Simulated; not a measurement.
# Bands by layer and vacuum level of monolayer Bi2Se3, strain -4 %, part 2 of 3

Wanted: the bands by layer, the work function or ionisation potential, and valence spectra of monolayer Bi2Se3, strain -4 %. Spin–orbit coupling is left out of the bands unless a step names it.

DFT, PBEsol, plane-wave PAW, scalar-relativistic; PAW set soft_1.

So far, gap on the k-mesh (eV): step 2 (relaxing the atoms) 1.20.

**3. Layer-resolved bands, DOS and potential (continued)**

A(k,E), top over k along the path and E. Zero: valence-band maximum.

Ten even steps from '_' (0.00 eV⁻¹) to '@' (2.50 eV⁻¹), each cell a mean:
```
----::::::....______________________::::::::::::::::..__::--
::::------::----..______________..::--------------------::::
________..::....----::______::------::........::::::..______
==::..______::==::--==**++**==::::..::::........____..::--==
..::====++++--::::::::::::::--++++==----==========--::::::..
::::::::::::----==++==--------::..______________..----::::::
____________________....__..::....::::::::::::::::__________
________________________..__________________________________
____________________..______________________________________
______....::--======--::------==--::::::..________....______
----------::..____::==##@@%%==::----::::----------::::------
__....::::..::--==++++##**####==------::::::::::::--::....__
....____..::::----++++..__..==++======++++==--::::..____....
--::::::::::++++==::::......::::==--::::..::------====--::--
------==**++::..::..__________....::--::--::::::::....::----
----==::..__::::________________......::::--------====----::
::::....::--..______________________..____....____..::------
::----::..____________________________....____________..::::
__________________________________________............______
____________________________________________________________
____________________________________________________________
____________________________________________________________
```
Columns: k along the path (Å⁻¹) from 0 to 2.49; rows upwards: E (eV) from -7.16 to 5.01.

A(k,E), middle over k along the path and E. Zero: valence-band maximum.

Ten even steps from '_' (0.00 eV⁻¹) to '@' (1.59 eV⁻¹), each cell a mean:
```
##**++==----..____________________::++++==--------++--..==##
::--++**====++**::______________..--==++**********++==++==::
________::--::..++==--______--======--::::::::------::______
--::..______::==::--==**++**--::--::::::........____..::::--
....--------::..::....::--::::==----::::------------::::....
..............::--++==--------::..________________..........
____________________::::..::::::..................__________
______________________..::..________________________________
____________________..______________________________________
____....::==++++++++==::::::==++==--::::..________......____
****++++==--......==**@@@@@@**==++**====++******++--==******
..::----------==**====%%@@%%**--....==------====++**==::....
--::____....::::--==##--..::++##**--::::::::........__..::--
..........--++====**====--====++**++++--::..........::......
......--++==..::++::__________::::--==--==========::........
__::==--..__==++..______________..::..::::--==++++++++--..__
@@**::::++##--____________________..--..__....____..==**%%@@
==++****--____________________________----..________..::====
________________________________________..--========--..____
____________________________________________________________
____________________________________________________________
____________________________________________________________
```
Columns: k along the path (Å⁻¹) from 0 to 2.49; rows upwards: E (eV) from -7.16 to 5.01.

Peaks of A(k,E) at the labelled points: for each region the eleven nearest the zero at most, each over 6 % of that point's highest, and the highest may be left out; weight and spread sum the levels within three half widths or 0.3 eV, so near peaks share levels. Peaks of the spectral function, the first 40 of 90 rows:

| point | weight on | E (eV) | A (1/eV) | weight near the peak | rms spread of levels (eV) |
| --- | --- | --- | --- | --- | --- |
| K | total | -4.82 | 4.143 | 1 | 0 |
| K | total | -4.26 | 8.143 | 2 | 0 |
| K | total | -3.68 | 4.22 | 1 | 0 |
| K | total | -2.74 | 7.957 | 2 | 0 |
| K | total | -1.74 | 4.046 | 1 | 0 |
| K | total | -0.7 | 8.005 | 2 | 0 |
| K | total | 1.86 | 3.989 | 1 | 0 |
| K | total | 2.92 | 7.991 | 2 | 0 |
| K | total | 4.08 | 4.074 | 1 | 0 |
| K | total | 4.92 | 7.965 | 2 | 0 |
| K | top | -4.82 | 1.472 | 0.359 | 0 |
| K | top | -4.26 | 1.945 | 0.47 | 0 |
| K | top | -3.68 | 1.979 | 0.479 | 0 |
| K | top | -2.74 | 3.492 | 0.88 | 0 |
| K | top | -1.74 | 1.289 | 0.317 | 0 |
| K | top | -0.7 | 2.577 | 0.643 | 0 |
| K | top | 1.86 | 1.767 | 0.444 | 0 |
| K | top | 2.92 | 3.185 | 0.798 | 0 |
| K | top | 4.08 | 1.476 | 0.363 | 0 |
| K | top | 4.92 | 2.361 | 0.592 | 0 |
| K | middle | -4.82 | 1.196 | 0.281 | 0 |
| K | middle | -4.26 | 4.249 | 1.06 | 0 |
| K | middle | -3.68 | 0.261 | 0.041 | 0 |
| K | middle | -2.74 | 0.971 | 0.24 | 0 |
| K | middle | -1.74 | 1.465 | 0.366 | 0 |
| K | middle | -0.7 | 2.849 | 0.713 | 0 |
| K | middle | 1.86 | 0.453 | 0.111 | 0 |
| K | middle | 2.92 | 1.616 | 0.404 | 0 |
| K | middle | 4.08 | 1.121 | 0.273 | 0 |
| K | middle | 4.92 | 3.238 | 0.815 | 0 |
| Γ | total | -2.34 | 4.056 | 1 | 0 |
| Γ | total | -1.32 | 8.905 | 5 | 0.148 |
| Γ | total | -1.02 | 12.89 | 3 | 0.001 |
| Γ | total | -0.68 | 8.838 | 2 | 0 |
| Γ | total | -0.32 | 4.552 | 1 | 0 |
| Γ | total | 1.04 | 4.095 | 1 | 0 |
| Γ | total | 2.24 | 8.127 | 2 | 0 |
| Γ | total | 2.82 | 4.44 | 1 | 0 |
| Γ | total | 3.24 | 8.098 | 2 | 0 |
| Γ | top | -2.34 | 1.167 | 0.286 | 0 |

The DOS has structure finer than the step of the table below, so its rows give means over 1 eV, whole bins alone (the curve runs from -24.5 to 5.56 eV). Peaks (eV: height): total -22.6: 85.6; Se 4p -2.3: 3.15, -1.5: 5.27, -1.0: 4.68, -0.4: 4.12; Se 4s -12.1: 5.50, -9.6: 1.23; Bi 6p 2.4: 3.49, 2.8: 3.35, 3.4: 1.81, 3.9: 3.01; Bi 6s -13.5: 0.567, -10.4: 2.16, -10.0: 2.05, -9.6: 2.15.

The DOS by E, zero at the valence-band maximum; means over each step; values in states/eV/cell:

| E (eV) | total | Se 4p | Se 4s | Bi 6p | Bi 6s | Bi 5d |
| --- | --- | --- | --- | --- | --- | --- |
| -24 | 0 | 0 | 0 | 0 | 0 | 0 |
| -23 | 17.4 | 0.0287 | 0.0150 | 0.00294 | 2.3e-4 | 17.3 |
| -22 | 2.62 | 0.00338 | 0.00125 | 3.7e-4 | 2.4e-5 | 2.61 |
| -21 | 0 | 0 | 0 | 0 | 0 | 0 |
| -20 | 0 | 0 | 0 | 0 | 0 | 0 |
| -19 | 0 | 0 | 0 | 0 | 0 | 0 |
| -18 | 0 | 0 | 0 | 0 | 0 | 0 |
| -17 | 0 | 0 | 0 | 0 | 0 | 0 |
| -16 | 0 | 0 | 0 | 0 | 0 | 0 |
| -15 | 0.00450 | 1.3e-4 | 0.00244 | 7.9e-5 | 0.00184 | 0 |
| -14 | 0.865 | 0.0376 | 0.461 | 0.0680 | 0.296 | 2.3e-4 |
| -13 | 2.05 | 0.0745 | 1.28 | 0.237 | 0.452 | 0.00329 |
| -12 | 3.08 | 0.0293 | 2.54 | 0.319 | 0.177 | 0.0126 |
| -11 | 0.250 | 0.0328 | 0.0223 | 0.00269 | 0.192 | 1.4e-4 |
| -10 | 2.80 | 0.299 | 0.648 | 0.0492 | 1.80 | 0.00233 |
| -9 | 0.738 | 0.0641 | 0.264 | 0.0101 | 0.398 | 2.8e-4 |
| -8 | 0.207 | 0.0160 | 0.0886 | 6.3e-4 | 0.102 | 0 |
| -7 | 0 | 0 | 0 | 0 | 0 | 0 |
| -6 | 9.9e-4 | 5.1e-4 | 2.9e-5 | 4.4e-4 | 0 | 0 |
| -5 | 1.23 | 0.648 | 0.0275 | 0.538 | 0.00424 | 9.2e-4 |
| -4 | 2.73 | 1.55 | 0.0622 | 1.06 | 0.0303 | 0.00269 |
| -3 | 3.92 | 2.42 | 0.120 | 1.29 | 0.0435 | 0.00463 |
| -2 | 4.11 | 3.02 | 0.0773 | 0.914 | 0.0535 | 0.00770 |
| -1 | 4.26 | 3.76 | 0.0206 | 0.231 | 0.179 | 0.0115 |
| 0 | 1.74 | 1.45 | 0.00626 | 0.0530 | 0.199 | 0.00212 |
| 1 | 0.166 | 0.0423 | 0.0186 | 0.0960 | 0.00135 | 1.0e-4 |
| 2 | 3.40 | 1.07 | 0.183 | 1.97 | 0.0154 | 0.00229 |
| 3 | 3.35 | 1.13 | 0.0644 | 1.93 | 0.0337 | 8.8e-4 |
| 4 | 3.96 | 1.36 | 0.0503 | 1.95 | 0.00416 | 2.4e-4 |
| 5 | 2.64 | 0.590 | 0.0136 | 0.745 | 8.0e-4 | 9.5e-5 |

Simulated valence spectra by photon energy, shown to 13 eV, since a deeper line would dwarf them at some energies; the 100 % can be that line's tail at the edge; this run's widths, added to any smearing of the DOS itself: Gaussian 0.35 eV, Lorentzian 0.1 eV plus 0.08 an eV of depth. Table of intensity by binding energy, zero at the valence-band maximum; values in % of the maximum within 13 eV:

| binding energy (eV) | 21.2 eV | 40.8 eV | 600 eV | 1486.7 eV | 8047.8 eV |
| --- | --- | --- | --- | --- | --- |
| -1.0 | 2.19 | 5.37 | 3.11 | 3.89 | 2.74 |
| -0.5 | 4.56 | 7.67 | 5.54 | 6.36 | 4.22 |
| 0.0 | 37.0 | 36.5 | 38.8 | 39.6 | 23.8 |
| 0.5 | 87.4 | 81.7 | 89.5 | 90.2 | 52.0 |
| 1.0 | 99.5 | 94.4 | 99.6 | 99.6 | 51.9 |
| 1.5 | 96.7 | 97.0 | 94.6 | 95.4 | 51.5 |
| 2.0 | 83.2 | 91.7 | 77.9 | 81.4 | 53.5 |
| 2.5 | 87.7 | 99.4 | 80.5 | 85.4 | 60.4 |
| 3.0 | 78.9 | 91.7 | 71.8 | 77.6 | 58.3 |
| 3.5 | 69.2 | 82.7 | 62.6 | 68.6 | 54.1 |
| 4.0 | 51.5 | 63.0 | 45.9 | 51.0 | 41.0 |
| 4.5 | 33.7 | 43.5 | 30.3 | 34.4 | 28.4 |
| 5.0 | 25.3 | 34.8 | 23.4 | 27.0 | 22.9 |
| 5.5 | 10.2 | 17.9 | 11.1 | 13.5 | 11.7 |
| 6.0 | 3.95 | 11.2 | 6.22 | 8.25 | 7.43 |
| 6.5 | 2.42 | 9.94 | 5.38 | 7.47 | 7.09 |
| 7.0 | 1.89 | 9.91 | 5.61 | 7.92 | 8.00 |
| 7.5 | 1.83 | 10.6 | 6.84 | 9.58 | 10.5 |
| 8.0 | 2.42 | 12.4 | 10.4 | 14.2 | 17.1 |
| 8.5 | 3.65 | 15.2 | 16.2 | 21.5 | 27.9 |
| 9.0 | 5.39 | 18.6 | 22.4 | 29.6 | 40.0 |
| 9.5 | 8.78 | 24.4 | 33.5 | 43.7 | 61.5 |
| 10.0 | 10.6 | 27.4 | 38.4 | 50.4 | 72.4 |
| 10.5 | 8.01 | 25.2 | 31.2 | 41.4 | 58.0 |
| 11.0 | - | 23.6 | 25.3 | 33.4 | 42.3 |
| 11.5 | - | 29.4 | 34.7 | 44.5 | 53.0 |
| 12.0 | - | 42.8 | 59.5 | 74.5 | 88.6 |
| 12.5 | - | 46.9 | 64.3 | 80.7 | 96.7 |

Maxima picked by a test of local sharpness, so broad peaks and shoulders can be missing; peaks within 0.45 eV of a curve's cut are left out. Valence peaks, by row:

| photon energy (eV) | binding energy (eV) | height (% of the maximum within 13 eV) | main shell | its share (%) |
| --- | --- | --- | --- | --- |
| 21.2 | 9.961 | 10.65 | Bi 6s | 51.01 |
| 21.2 | 2.361 | 88.62 | Se 4p | 77.73 |
| 21.2 | 1.461 | 97.26 | Se 4p | 91.48 |
| 21.2 | 1.061 | 100 | Se 4p | 94.11 |
| 40.8 | 22.61 | 1873 | Bi 5d | 99.97 |
| 40.8 | 12.36 | 47.54 | Se 4s | 40.44 |
| 40.8 | 9.961 | 27.44 | Bi 5d | 41.81 |
| 40.8 | 2.411 | 100 | Se 4p | 58.92 |
| 40.8 | 1.511 | 97.3 | Se 4p | 76.74 |
| 40.8 | 1.111 | 95.44 | Se 4p | 81.55 |
| 600 | 22.61 | 468 | Bi 5d | 99.82 |
| 600 | 12.31 | 66.9 | Se 4s | 82.65 |
| 600 | 9.911 | 38.73 | Se 4s | 43.68 |
| 600 | 2.361 | 81.59 | Se 4p | 82.97 |
| 600 | 1.011 | 100 | Se 4p | 93.03 |
| 1487 | 22.61 | 877.9 | Bi 5d | 99.89 |
| 1487 | 12.31 | 83.66 | Se 4s | 77.74 |
| 1487 | 9.911 | 50.71 | Bi 6s | 40.38 |
| 1487 | 2.361 | 86.27 | Se 4p | 74.74 |
| 1487 | 1.011 | 100 | Se 4p | 88.91 |
| 8048 | 22.61 | 615.8 | Bi 5d | 99.85 |
| 8048 | 12.31 | 100 | Se 4s | 76.07 |
| 8048 | 9.911 | 72.83 | Bi 6s | 59.06 |
| 8048 | 2.461 | 60.5 | Bi 6p | 43.45 |
| 8048 | 1.561 | 51.86 | Se 4p | 62.6 |
| 8048 | 1.011 | 52.02 | Se 4p | 68.3 |
| 8048 | 0.5107 | 52.37 | Se 4p | 59.9 |

From the valence-band maximum. The planar mean, electrostatic potential by z:

| z (Å) | planar mean, electrostatic potential (eV) |
| --- | --- |
| 0.0 | 5.70 |
| 0.5 | 5.70 |
| 1.0 | 5.70 |
| 1.5 | 5.70 |
| 2.0 | 5.70 |
| 2.5 | 5.70 |
| 3.0 | 5.70 |
| 3.5 | 5.70 |
| 4.0 | 5.70 |
| 4.5 | 5.70 |
| 5.0 | 5.67 |
| 5.5 | 5.58 |
| 6.0 | 5.15 |
| 6.5 | 3.07 |
| 7.0 | -0.215 |
| 7.5 | -0.879 |
| 8.0 | -3.30 |
| 8.5 | -7.05 |
| 9.0 | -10.3 |
| 9.5 | -7.26 |
| 10.0 | -1.28 |
| 10.5 | -1.25 |
| 11.0 | -0.446 |
| 11.5 | -1.26 |
| 12.0 | -1.43 |
| 12.5 | -7.64 |
| 13.0 | -10.3 |
| 13.5 | -6.71 |
| 14.0 | -3.14 |
| 14.5 | -0.746 |
| 15.0 | -0.122 |
| 15.5 | 3.35 |
| 16.0 | 5.19 |
| 16.5 | 5.59 |
| 17.0 | 5.68 |
| 17.5 | 5.70 |
| 18.0 | 5.70 |
| 18.5 | 5.70 |
| 19.0 | 5.70 |
| 19.5 | 5.70 |
| 20.0 | 5.70 |
| 20.5 | 5.70 |
| 21.0 | 5.70 |
| 21.5 | 5.70 |

Measured cost: 13 s on 4 threads of Arm Neoverse V1, shared host (SCF, states at listed k-points and DOS, PBEsol, Bi2Se3, 5 atoms, k-mesh 12×12×1, cutoff 420 eV).

(Continued in part 3 of 3.)

[Logs are printed without paths, hosts, clocks, repeated set-up lines and the standing remarks that a program may print on its own settings, such as how far it seeks lower states.]

[Hosts, paths, dates, database ids (printed as entryN), source tags and the programs' standing remarks are cut or masked in the printed files.]

[Maps of the electrostatic potential energy from the program leave out the sawtooth potential of an applied field or a dipole correction, so their vacuum need not be flat; work functions include it.]
